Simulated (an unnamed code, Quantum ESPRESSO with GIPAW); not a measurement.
# From a field gradient to a quadrupolar line: 87Rb in RbH2N

A plane-wave PAW calculation (PBE, the unnamed code) gives this electric field gradient, in 10²¹ V/m² and Cartesian axes, at one Rb site of RbH2N (atom 1; RbN6; site symmetry m):

```
     -0.1507        0.0000       -0.2228
      0.0000        0.6167        0.0000
     -0.2228        0.0000       -0.4660
```

87Rb has spin 3/2, Q = 0.1335 barn and |γ|/2π = 13.9814 MHz/T. The cell is the P2_1/m form of a database entry, atoms relaxed, static and at 0 K. 

**Task.** Find C_Q, η_Q and ν_Q, and the shift and width of the central transition under fast MAS at 9.4 T and 16.4 T.

1. The tensor is symmetric and traceless. Its eigenvalues, ordered by size, are V_xx = -0.0354, V_yy = -0.5813 and V_zz = 0.6167.

2. η_Q = (V_xx − V_yy)/V_zz = 0.885.

3. C_Q = eQV_zz/h. One unit of 10²¹ V/m² with one barn gives 24.18 MHz, so C_Q = 24.18 × 0.1335 × 0.6167 = 1.991 MHz. A spectrum shows its size, not its sign.

4. ν_Q = 3C_Q/[2I(2I−1)] = 0.995 MHz in size, and P_Q = |C_Q|√(1 + η²/3) = 2.236 MHz.

5. The resonances lie at ν0 = 131.43 and 229.30 MHz, so ν_Q/ν0 is 0.008 at most and second order holds. The centre of gravity moves by δ_Q = −(3/40)(P_Q/ν0)² F × 10⁶ ppm, with F = [I(I+1) − 3/4]/[I²(2I−1)²] = 0.3333: -7.23 ppm at 9.4 T and -2.38 ppm at 16.4 T.

6. Summing the second-order term over orientations gives a full width of 16.2 ppm (2.1 kHz) and 5.32 ppm (1.2 kHz). In ppm both fall as 1/B²: (9.4/16.4)² = 0.329. The spinning rate must pass the static width for this shape to show cleanly.

Cost of the run (unnamed code, SCF and fields at the nuclei, PBE, RbH2N, 8 atoms, k-mesh 4×5×3, cutoff 420 eV): 1.1 s of wall time on 4 threads of Arm Neoverse V1, shared host.

[Banner, clock, file and message-heading lines were taken out of the pw.x and gipaw.x logs.]

[Logs are printed without paths, hosts, clocks, repeated set-up lines and the standing remarks that a program may print on its own settings, such as how far it seeks lower states.]

[Hosts, paths, dates, database ids (printed as entryN), source tags and the programs' standing remarks are cut or masked in the printed files.]

[This study's Quantum ESPRESSO runs used a patched development version (8.0dev).]
